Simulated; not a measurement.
**Sr2TiSnO6 (Fm-3m): the gap under strain at three levels**

Does the cheap functional get the change of gap under strain right for Sr2TiSnO6 (Fm-3m)?

Main program and level: unnamed code; a semilocal functional, HSE06 and G0W0, plane waves, PAW.

## 1. Starting point

It takes space group Fm-3m (No. 225, cubic). Conventional cell: a = 8.059 Å, b = 8.059 Å, c = 8.059 Å, α = 90.00°, β = 90.00°, γ = 90.00°. Nearest to Sr lie 12 O at 2.85 Å. Nearest to Ti lie 6 O at 1.97 Å. Sn has 6 O at 2.06 Å nearest. O has 1 Ti at 1.97 Å and 1 Sn at 2.06 Å and 4 Sr at 2.85 Å nearest. Farther neighbours and most contacts between anions are not listed.

The start is the Materials Project's (PBE, PBE+U or r2SCAN) relaxed structure.

## 2. Unstrained: relaxing the ions

A relaxation at this level of theory: leftover forces would pass straight into the levels.

This step: DFT, PBE, plane waves, PAW; PAW set soft_1.

File input.yaml:

```yaml
crystal:
  lattice:
    - [0.0, 4.02926758, 4.02926758]
    - [4.02926758, 0.0, 4.02926758]
    - [4.02926758, 4.02926758, 0.0]
  atoms:
    - { symbol: Sr, position: [0.25, 0.25, 0.25] }
    - { symbol: Sr, position: [0.75, 0.75, 0.75] }
    - { symbol: Ti, position: [0.5, 0.5, 0.5] }
    - { symbol: Sn, position: [0.0, 0.0, 0.0] }
    - { symbol: O, position: [0.74410874, 0.25589126, 0.25589126] }
    - { symbol: O, position: [0.25589126, 0.74410874, 0.74410874] }
    - { symbol: O, position: [0.25589126, 0.74410874, 0.25589126] }
    - { symbol: O, position: [0.74410874, 0.25589126, 0.74410874] }
    - { symbol: O, position: [0.25589126, 0.25589126, 0.74410874] }
    - { symbol: O, position: [0.74410874, 0.74410874, 0.25589126] }
kpoints:
  mp_grid: { grid: [4, 4, 4] }
hamiltonian:
  xc: pbe
  pseudopotentials: { kind: paw, paw: { folder: soft_1 } }
scf:
  occupations: { method: fermi_dirac, width: 0.02 }
relax:
  f_tol: 0.01
```

Launch:

```
$ dft run input.yaml --threads 2 --pin off --max-ram 92160MiB --backend cuda --events-out ev --progress --plain --runs-dir out --devices 1 --max-vram 13GiB
```

Numbers of over 12 decimals in the logs are rounded to 6 here.

The program printed:

```text
GPUs: using 1 of 1 available (devices: 1).
Engine: dft, x86_64-unknown-linux-gnu
Pseudopotentials: kind: paw
Pseudopotential: Sr, paw, valence charge 10, recommended cutoff 420 eV (normal), soft_1/Sr.paw
Pseudopotential: Ti, paw, valence charge 12, recommended cutoff 420 eV (normal), soft_1/Ti.paw
Pseudopotential: Sn, paw, valence charge 14, recommended cutoff 420 eV (normal), soft_1/Sn.paw
Pseudopotential: O, paw, valence charge 6, recommended cutoff 420 eV (normal), soft_1/O.paw
Functional definition: PBE
  parameter kappa = 0.804
  parameter beta = 0.066725
  exchange = pbe_x(kappa = kappa, mu = beta*pi^2/3)
  correlation = pbe_c(beta = beta)
device memory: the entry about to start is reckoned to put 2.0 GiB on a device that reports 26.6 GiB free (of which the cap on the GPU budget leaves the run 13.0 GiB)
GPU FFT provider: cuFFT
GPU libraries: cuBLAS 13.8.2, cuFFT 12.4.0, cuSOLVER 12.3.4
Crystal: 10 atoms, lattice volume = 130.830 Å³
Basis set: ecut = 420 eV, 2637 PW (Γ), exchange–correlation on 80×80×80 points (8 copies of the dense FFT grid, shifted against one another)
Bands: 51, of which v1, the nominal top of the filled ones, is band 41 counted from 1 (40 counted from 0)
Symmetry: 48 space group operations
Space group: Fm-3m (ITA 225), of the structure as read, at distance tolerance 5.1e-5 Å
k-points: 8 of 64
Non-local potential: Sr, projectors of the file, l = 0: 3, l = 1: 2, l = 2: 2
Non-local potential: Ti, projectors of the file, l = 0: 3, l = 1: 2, l = 2: 3, l = 3: 1
Non-local potential: Sn, projectors of the file, l = 0: 2, l = 1: 2, l = 2: 2, l = 3: 1
Non-local potential: O, projectors of the file, l = 0: 2, l = 1: 2, l = 2: 1
PAW form: soft (Blöchl's): semilocal exchange-correlation on the pseudo side does not see the compensation charge
PAW one-centre angular grid: Sr, 110 points (default); XC on 64 Gauss nodes
PAW one-centre angular grid: Ti, 590 points (default); XC on 64 Gauss nodes
PAW one-centre angular grid: Sn, 590 points (default); XC on 64 Gauss nodes
PAW one-centre angular grid: O, 110 points (default); XC on 64 Gauss nodes
Initial density: superposition of atomic densities (chi_scale 0.1, normalization cell, long waves kept (reshape's long-wave potential 0.00 eV rms))
Initial wavefunctions: pseudopotential atomic-orbital guess
GPU buffer pool allocated for 64000 grid points (all kernels)
GPU transforms: local potential and band sums: pruned to the plane-wave sphere, on 40×40×40
Functional: x = pbe(κ = 0.804, μ = 0.219515), c = pbe(β = 0.066725)
SCF iter   1: F=—  HF=-19029.687522 eV  |F-HF|=—  |Δ(HF+E_count)|=         —  Δρ=5.11e-2  dr2=3.94e0  ethr=3.10e-3  ⟨swp⟩=10.1  Hψ=2029  notcnv=0
[...]
SCF 1 converged in 7 iterations: F = -19028.734902 eV  dr2 = 5.12e-7
[...]
relax step   1: F+E_penalty+E_count = -19028.73490221 eV  Δ(F+E_penalty+E_count) = +0.000e0 eV  max|allowed force component| = 3.796e-2 eV/Å  Δτ_max = 0.0000 Å  (7 SCF iters, dr2 threshold 2.50e-6 eV, accepted)
device memory: the entry about to start is reckoned to put 2.0 GiB on a device that reports 26.5 GiB free (of which the cap on the GPU budget leaves the run 13.0 GiB)
GPU FFT provider: cuFFT
GPU libraries: cuBLAS 13.8.2, cuFFT 12.4.0, cuSOLVER 12.3.4
[...]
GPU buffer pool allocated for 64000 grid points (all kernels)
GPU transforms: local potential and band sums: pruned to the plane-wave sphere, on 40×40×40
[...]
SCF 2 converged in 6 iterations: F = -19028.735020 eV  dr2 = 3.70e-11
relax step   2: F+E_penalty+E_count = -19028.73502040 eV  Δ(F+E_penalty+E_count) = -1.182e-4 eV  max|allowed force component| = 3.930e-3 eV/Å  Δτ_max = 0.0009 Å  (6 SCF iters, accepted)
SCF converged after 6 iterations
Free energy (F): -19028.735020 eV
Harris-Foulkes:  -19028.735020 eV  (|F-HF|=2.91e-11)
Internal energy: -19028.735020 eV  (E = F + TS)
E sigma→0 (E₀):  -19028.735020 eV
Fermi energy:    10.856855 eV
--- Per-component energies (eV) ---
  E_band       = -338.577204
  E_kinetic    = 1928.075929
  E_local      = -5097.375265  (includes V_loc(G=0)·N_el)
  E_nonlocal   = 981.819847
  E_hartree    = 1891.323799
  E_xc         = -1026.158711
  E_vxc        = -1090.799981  (∫ρ·V_xc dr)
  E_paw        = -11769.692248  (= ΣΔE_a)
  E_vpaw       = -842.950039  (= ΣTr[D̂ρ^β])
  E_aug_tail   = 0.004899  (compensation charges beyond the density's cutoff)
  E_ewald      = -5936.733270
  E_smearing   = -0.000000  (= −TS)
  E_closure    = 0.000000  (closes the sum)
  Σ components = -19028.735020   (vs F -19028.735020, Δ=0.00e0)
--- Forces (eV/Å), atoms counted from 1 ---
  atom   1  Sr    -0.00000000     0.00000000     0.00000000
  atom   2  Sr    -0.00000000    -0.00000000     0.00000000
  atom   3  Ti     0.00000000    -0.00000000     0.00000000
  atom   4  Sn    -0.00000000     0.00000000     0.00000000
  atom   5  O      0.00393043     0.00000000    -0.00000000
  atom   6  O     -0.00393043    -0.00000000     0.00000000
  atom   7  O     -0.00000000     0.00393043    -0.00000000
  atom   8  O      0.00000000    -0.00393043    -0.00000000
  atom   9  O     -0.00000000    -0.00000000     0.00393043
  atom  10  O      0.00000000    -0.00000000    -0.00393043
  max |Σ_I F_I| component: 7.52e-18 eV/Å
--- Relaxed structure (2 steps of the walk, 2 accepted, 0 SCFs on fresh bases) ---
  F+E_penalty+E_count = -19028.73502040 eV   max|allowed force component| = 3.930e-3 eV/Å
  atoms:
    - { symbol: Sr, position: [0.250000, 0.250000, 0.250000] }
    - { symbol: Sr, position: [0.75, 0.75, 0.75] }
    - { symbol: Ti, position: [0.500000, 0.500000, 0.500000] }
    - { symbol: Sn, position: [0, 0, 0] }
    - { symbol: O, position: [0.743992, 0.256008, 0.256008] }
    - { symbol: O, position: [0.256008, 0.743992, 0.743992] }
    - { symbol: O, position: [0.256008, 0.743992, 0.256008] }
    - { symbol: O, position: [0.743992, 0.256008, 0.743992] }
    - { symbol: O, position: [0.256008, 0.256008, 0.743992] }
    - { symbol: O, position: [0.743992, 0.743992, 0.256008] }
```

The job ended after 5 s (1 × NVIDIA H100 80GB HBM3 (shared by 6 runs) with 2 threads of AMD EPYC 7R13 (Zen 3), shared host; peak memory 0.97 GiB; 4.7 s of CPU time).

No atom moved by 0.005 Å in the relaxation.

## 3. Unstrained: PBE

File input.yaml:

```yaml
crystal:
  lattice:
    - [0.0, 4.02926758, 4.02926758]
    - [4.02926758, 0.0, 4.02926758]
    - [4.02926758, 4.02926758, 0.0]
  atoms:
    - { symbol: Sr, position: [0.25, 0.25, 0.25] }
    - { symbol: Sr, position: [0.75, 0.75, 0.75] }
    - { symbol: Ti, position: [0.5, 0.5, 0.5] }
    - { symbol: Sn, position: [0.0, 0.0, 0.0] }
    - { symbol: O, position: [0.7439920114, 0.2560079886, 0.2560079886] }
    - { symbol: O, position: [0.2560079886, 0.7439920114, 0.7439920114] }
    - { symbol: O, position: [0.2560079886, 0.7439920114, 0.2560079886] }
    - { symbol: O, position: [0.7439920114, 0.2560079886, 0.7439920114] }
    - { symbol: O, position: [0.2560079886, 0.2560079886, 0.7439920114] }
    - { symbol: O, position: [0.7439920114, 0.7439920114, 0.2560079886] }
kpoints:
  mp_grid: { grid: [6, 6, 6] }
  band_path:
    path:
      - [0.0, 0.0, 0.0]
      - [0.5, 0.0, 0.5]
      - [0.625, 0.25, 0.625]
      - [0.375, 0.375, 0.75]
      - [0.5, 0.5, 0.5]
      - [0.5, 0.25, 0.75]
    npoints: 1
hamiltonian:
  xc: pbe
  pseudopotentials: { kind: paw, paw: { folder: soft_1 } }
scf:
  occupations: { method: fermi_dirac, width: 0.02 }
  n_extra_bands: 7
output:
  eigenvalues: true
  forces: true
  stress: true
  write_density: true
  write_potential: true
  elf: true
  volumetric_format: npy
```

The program printed:

```text
[...]
GPUs: using 1 of 1 available (devices: 1).
[...]
GPU FFT provider: cuFFT
GPU libraries: cuBLAS 13.8.2, cuFFT 12.4.0, cuSOLVER 12.3.4
Crystal: 10 atoms, lattice volume = 130.830 Å³
Basis set: ecut = 420 eV, 2637 PW (Γ), exchange–correlation on 80×80×80 points (8 copies of the dense FFT grid, shifted against one another)
Bands: 48, of which v1, the nominal top of the filled ones, is band 41 counted from 1 (40 counted from 0)
Symmetry: 48 space group operations
[...]
k-points: 16 of 216
[...]
GPU buffer pool allocated for 64000 grid points (all kernels)
[...]
SCF iter   1: F=—  HF=-19029.688660 eV  |F-HF|=—  |Δ(HF+E_count)|=         —  Δρ=5.11e-2  dr2=3.94e0  ethr=3.10e-3  ⟨swp⟩=12.6  Hψ=3842  notcnv=0
[...]
SCF iter   8: F=-19028.735973 eV  HF=-19028.735973 eV  |F-HF|=2.50e-8  |Δ(HF+E_count)|=   4.44e-7  Δρ=6.75e-6  dr2=6.88e-8  ethr=1.22e-10  ⟨swp⟩=22.8  Hψ=8314  notcnv=0
SCF 1 converged in 8 iterations: F = -19028.735973 eV  dr2 = 6.88e-8
[...]
NSCF: frozen V_eff on 6 k-points
SCF converged after 8 iterations
Free energy (F): -19028.735973 eV
[...]
Internal energy: -19028.735973 eV  (E = F + TS)
E sigma→0 (E₀):  -19028.735973 eV
Fermi energy:    10.854615 eV
[...]
--- Forces (eV/Å), atoms counted from 1 ---
  atom   1  Sr    -0.00000000     0.00000000     0.00000000
  atom   2  Sr    -0.00000000     0.00000000     0.00000000
  atom   3  Ti     0.00000000    -0.00000000     0.00000000
  atom   4  Sn     0.00000000     0.00000000     0.00000000
  atom   5  O      0.00394485     0.00000000    -0.00000000
  atom   6  O     -0.00394485    -0.00000000    -0.00000000
  atom   7  O     -0.00000000     0.00394485    -0.00000000
  atom   8  O      0.00000000    -0.00394485     0.00000000
  atom   9  O     -0.00000000     0.00000000     0.00394485
  atom  10  O      0.00000000     0.00000000    -0.00394485
  max |Σ_I F_I| component: 1.42e-17 eV/Å
--- Stress (GPa, compression-positive) ---
       -0.832225      -0.000000       0.000000
       -0.000000      -0.832225       0.000000
        0.000000       0.000000      -0.832225
  P = ⅓ Tr σ = -0.8322 GPa (-8.322 kbar)
--- Band table (eV; the first three rows and the last of 16) ---
  k-point 0: bands = [... 37 lower, 8.6792, 9.3329, 9.3329, 9.3329, 12.4187, 12.4187, 12.4187, 13.4284, ... 3 higher]
  k-point 1: bands = [... 37 lower, 8.7056, 9.1395, 9.1395, 9.2540, 12.4434, 12.4928, 12.4928, 13.8346, ... 3 higher]
  k-point 2: bands = [... 37 lower, 8.6875, 8.8280, 8.8280, 9.0445, 12.4745, 12.5917, 12.5917, 14.5671, ... 3 higher]
  k-point 15: bands = [... 37 lower, 8.0968, 8.2240, 8.4714, 9.0449, 12.5204, 12.8187, 12.8417, 12.9963, ... 3 higher]
```

Wall time 6 s (1 × NVIDIA H100 80GB HBM3 (shared by 6 runs) with 2 threads); peak memory 0.99 GiB; 5.9 s of CPU time.

This step gave:

| Item | Value |
| --- | --- |
| pressure | -0.8322 GPa |
| gap | 3.068 eV |
| valence top at | Γ |
| conduction bottom at | X |
| least direct gap | 3.086 eV |

The gap is indirect, with the least direct gap 0.018 eV higher.

## 4. Unstrained: G0W0

G0W0 replaces the xc potential by the self-energy, built once from these orbitals. Only a window of levels is corrected, while the sums run over the empty bands that the input names. This step takes PAW set soft_1 files.

This step: G0W0 on PBE, plane waves, PAW; PAW set soft_1.

input.yaml, the sections that differ from step 3:

```yaml
kpoints:
  mp_grid: { grid: [4, 4, 4] }
scf:
  occupations: { method: fixed }
gw:
  n_empty_bands: 492
  ecut_chi: 140
  qp_bands: [v3, c3]
  qp_kpoints: band_edges
  screening: { model: contour_deformation }
# crystal, hamiltonian: as in step 3
# output: removed
```

The program printed:

```text
GPUs: using 1 of 1 available (devices: 1).
[...]
GPU FFT provider: cuFFT
GPU libraries: cuBLAS 13.8.2, cuFFT 12.4.0, cuSOLVER 12.3.4
Crystal: 10 atoms, lattice volume = 130.830 Å³
Basis set: ecut = 420 eV, 2637 PW (Γ)
Bands: 51, of which v1, the nominal top of the filled ones, is band 41 counted from 1 (40 counted from 0)
Symmetry: 48 space group operations
[...]
k-points: 8 of 64
[...]
GPU buffer pool allocated for 64000 grid points (all kernels)
[...]
SCF iter   1: F=—  HF=-19029.689736 eV  |F-HF|=—  |Δ(HF+E_count)|=         —  Δρ=5.11e-2  dr2=3.95e0  ethr=3.10e-3  ⟨swp⟩=5.1  Hψ=1467  notcnv=0  defer=57
[...]
SCF iter   9: F=-19028.735139 eV  HF=-19028.735139 eV  |F-HF|=3.65e-9  |Δ(HF+E_count)|=   4.06e-7  Δρ=3.45e-6  dr2=1.99e-8  ethr=1.22e-10  ⟨swp⟩=16.8  Hψ=2342  notcnv=0
SCF 1 converged in 9 iterations: F = -19028.735139 eV  dr2 = 1.99e-8
[...]
G₀W₀ screening: q 1/8
[... further progress lines ...]
[...]
SCF converged after 9 iterations
Free energy (F): -19028.735139 eV
[...]
Internal energy: -19028.735139 eV  (E = F + TS)
E sigma→0 (E₀):  -19028.735139 eV
Fermi energy:    9.333399 eV
[...]
--- Band table (eV; the first three rows and the last of 8) ---
  k-point 0: bands = [... 37 lower, 8.6797, 9.3334, 9.3334, 9.3334, 12.4182, 12.4182, 12.4182, 13.4286, ... 6 higher]
  k-point 1: bands = [... 37 lower, 8.7387, 8.9470, 8.9470, 9.1621, 12.4600, 12.5485, 12.5485, 14.2125, ... 6 higher]
  k-point 2: bands = [... 37 lower, 8.7366, 8.8042, 8.8637, 8.8637, 12.4864, 12.6233, 12.6233, 14.8716, ... 6 higher]
  k-point 7: bands = [... 37 lower, 7.9249, 8.1767, 8.7900, 8.7900, 12.6596, 12.6596, 12.9954, 13.0239, ... 6 higher]
--- G₀W₀: contour deformation, 6 samples at zero and on the imaginary axis and 1 off it, 64 q-points, 492 empty bands' worth ---
  eigenvalues of the whole cell's RPA ε∞ on this k-mesh (on a slab, of 1 + 4πα/V) = 4.7961, 4.7961, 4.7961; static W/v taken at q = 0 is 0.208504
  bands read: the sum over 533 bands ends inside a degenerate multiplet in 3 slots, whose members it reads at an even weight; the widest, k=1: bands 533 to 534 (counted from 1) at 1/2 each
  gw.qp_kpoints: band_edges: 8 of 8 stored k-points solved, in 1 pass; an edge of the gap read off the rows below is read off those points alone
    ik  band        ε_KS         Σx   Σc(E_QP)       V_xc       Z   E_QP_lin       E_QP  E_QP is
     0    39      9.3334   -26.1527     4.7419   -20.8464  0.7330     8.7634     8.7690  root
     0    40      9.3334   -26.1527     4.7419   -20.8464  0.7330     8.7634     8.7690  root
     0    41      9.3334   -26.1527     4.7419   -20.8464  0.7330     8.7634     8.7690  root
     0    42     12.4182   -13.4681    -6.7881   -21.5594  0.7253    13.7566    13.7214  root
     0    43     12.4182   -13.4681    -6.7881   -21.5594  0.7253    13.7566    13.7214  root
     0    44     12.4182   -13.4681    -6.7881   -21.5594  0.7253    13.7566    13.7214  root
     1    39      8.9470   -25.4860     4.6885   -20.1934  0.7314     8.3361     8.3430  root
     1    40      8.9470   -25.4860     4.6885   -20.1934  0.7314     8.3361     8.3430  root
[...]
7    41      8.7900   -25.3982     4.7444   -20.0249  0.7295     8.1533     8.1611  root
     7    42     12.6596   -13.9370    -6.9428   -22.2157  0.7162    14.0355    13.9954  root
     7    43     12.6596   -13.9370    -6.9428   -22.2157  0.7162    14.0355    13.9954  root
     7    44     12.9954   -14.7578    -7.0183   -23.1373  0.7048    14.4032    14.3567  root
```

Wall time 18 s (1 × NVIDIA H100 80GB HBM3 (shared by 6 runs) with 2 threads); peak memory 1.7 GiB.

Numbers from this step:

```
bands summed                                 : 533
RPA ε∞ on this mesh (eigenvalues)            : 4.796, 4.796, 4.796
plane waves in the screening matrix          : 531
q-points in the mesh                         : 64
G0W0 gap on the mesh                         : 4.920 eV
k of the valence top                         : 0, 0, 0
k of the conduction bottom                   : 0, -0.5, -0.5
starting gap on the mesh                     : 3.067 eV
Z at the valence top                         : 0.7330
Z at the conduction bottom                   : 0.7724
least direct G0W0 gap on the computed points : 4.952 eV
```

The gap on the mesh goes from 3.07 eV to 4.92 eV, a correction of +1.85 eV. Between the two edge states, bare exchange in place of the xc potential would open the gap by 11.68 eV, and correlation takes back 9.84 eV.

## 5. Unstrained: HSE06

The screened hybrid is the usual rung above semilocal functionals: a quarter of exact exchange, cut off beyond a few ångström.

This step: DFT, HSE06, plane waves, PAW; PAW set soft_1.

input.yaml: that of step 4 with these lines changed.

```diff
@@ -18,4 +18,13 @@
   mp_grid: { grid: [4, 4, 4] }
+  band_path:
+    path:
+      - [0.0, 0.0, 0.0]
+      - [0.5, 0.0, 0.5]
+      - [0.625, 0.25, 0.625]
+      - [0.375, 0.375, 0.75]
+      - [0.5, 0.5, 0.5]
+      - [0.5, 0.25, 0.75]
+    npoints: 1
 hamiltonian:
-  xc: pbe
+  xc: hse06
   pseudopotentials: { kind: paw, paw: { folder: soft_1 } }
@@ -23,7 +32,8 @@
   occupations: { method: fixed }
-gw:
-  n_empty_bands: 492
-  ecut_chi: 140
-  qp_bands: [v3, c3]
-  qp_kpoints: band_edges
-  screening: { model: contour_deformation }
+  n_extra_bands: 7
+output:
+  eigenvalues: true
+  write_density: true
+  write_potential: true
+  elf: true
+  volumetric_format: npy
```

The program printed:

```text
[...]
GPUs: using 1 of 1 available (devices: 1).
[...]
davidson cushion auto → on  (no smearing: the cushion is to keep the highest requested band from converging to the state above it; pin scf.eigensolver.cushion to override)
[...]
GPU FFT provider: cuFFT
GPU libraries: cuBLAS 13.8.2, cuFFT 12.4.0, cuSOLVER 12.3.4
Crystal: 10 atoms, lattice volume = 130.830 Å³
Basis set: ecut = 420 eV, 2637 PW (Γ)
Bands: 48, of which v1, the nominal top of the filled ones, is band 41 counted from 1 (40 counted from 0)
Symmetry: 48 space group operations
[...]
k-points: 8 of 64
[...]
GPU buffer pool allocated for 64000 grid points (all kernels)
[...]
SCF iter   1: F=—  HF=-19029.133682 eV  |F-HF|=—  |Δ(HF+E_count)|=         —  Δρ=4.87e-2  dr2=3.45e0  ethr=1.00e-1  ⟨swp⟩=6.4  Hψ=1169  notcnv=0
[...]
hybrid outer 2: dexx = +3.882e-6 eV, tail = 1.47e-7 eV, Δε = 4.62e-3 eV (about 1.59e-4 eV left of the loop's levels)
[...]
hybrid SCF converged: 2 outer / 12 inner (+6 warm-up), last move |dexx| = 3.88e-6 eV, tail = 1.47e-7 eV
Stability not checked: this state was not tested for a lower state beside it, because the functional holds exact exchange (a hybrid, or Hartree-Fock), whose exchange loop this test does not read (fock_operator; see scf.lower_state_search)
Free energy (F): -19036.590131 eV
Frozen-core exchange: fock
[...]
Internal energy: -19036.590131 eV  (E = F + TS)
E sigma→0 (E₀):  -19036.590131 eV
Fermi energy:    8.231437 eV
[...]
--- Band table (eV; the first three rows and the last of 8) ---
  k-point 0: bands = [... 37 lower, 7.5795, 8.2314, 8.2314, 8.2314, 12.9549, 12.9549, 12.9549, 14.0069, ... 3 higher]
  k-point 1: bands = [... 37 lower, 7.6553, 7.8324, 7.8324, 8.0445, 13.0047, 13.0976, 13.0976, 14.8484, ... 3 higher]
  k-point 2: bands = [... 37 lower, 7.5851, 7.6513, 7.7980, 7.7980, 13.0391, 13.1829, 13.1829, 15.4055, ... 3 higher]
  k-point 7: bands = [... 37 lower, 6.7149, 7.0804, 7.6550, 7.6550, 13.2268, 13.2268, 13.4778, 13.5925, ... 3 higher]
```

It took 33 s on 1 × NVIDIA H100 80GB HBM3 (shared by 6 runs) with 2 threads; peak memory 1.4 GiB; 48 s of CPU time.

Numbers from this step:

* gap: 4.615 eV
* valence top at: Γ
* conduction bottom at: X
* least direct gap: 4.688 eV
* exact-exchange fraction: 0.25

The gap stands +1.55 eV against PBE.

(Continued in part 2 of 4.)

[Paths, hosts, dates, memory and timing lines, banners, echoed tables and standing remarks are left out of the program output.]

[Logs are printed without paths, hosts, clocks, repeated set-up lines and the standing remarks that a program may print on its own settings, such as how far it seeks lower states.]

[Runs of the session that timed out or met a known fault of the program may be left out.]

[Cells called generated may have been cut or substituted from an entry of the Crystallography Open Database or the Materials Project.]

[Hosts, paths, dates, database ids (printed as entryN), source tags and the programs' standing remarks are cut or masked in the printed files.]
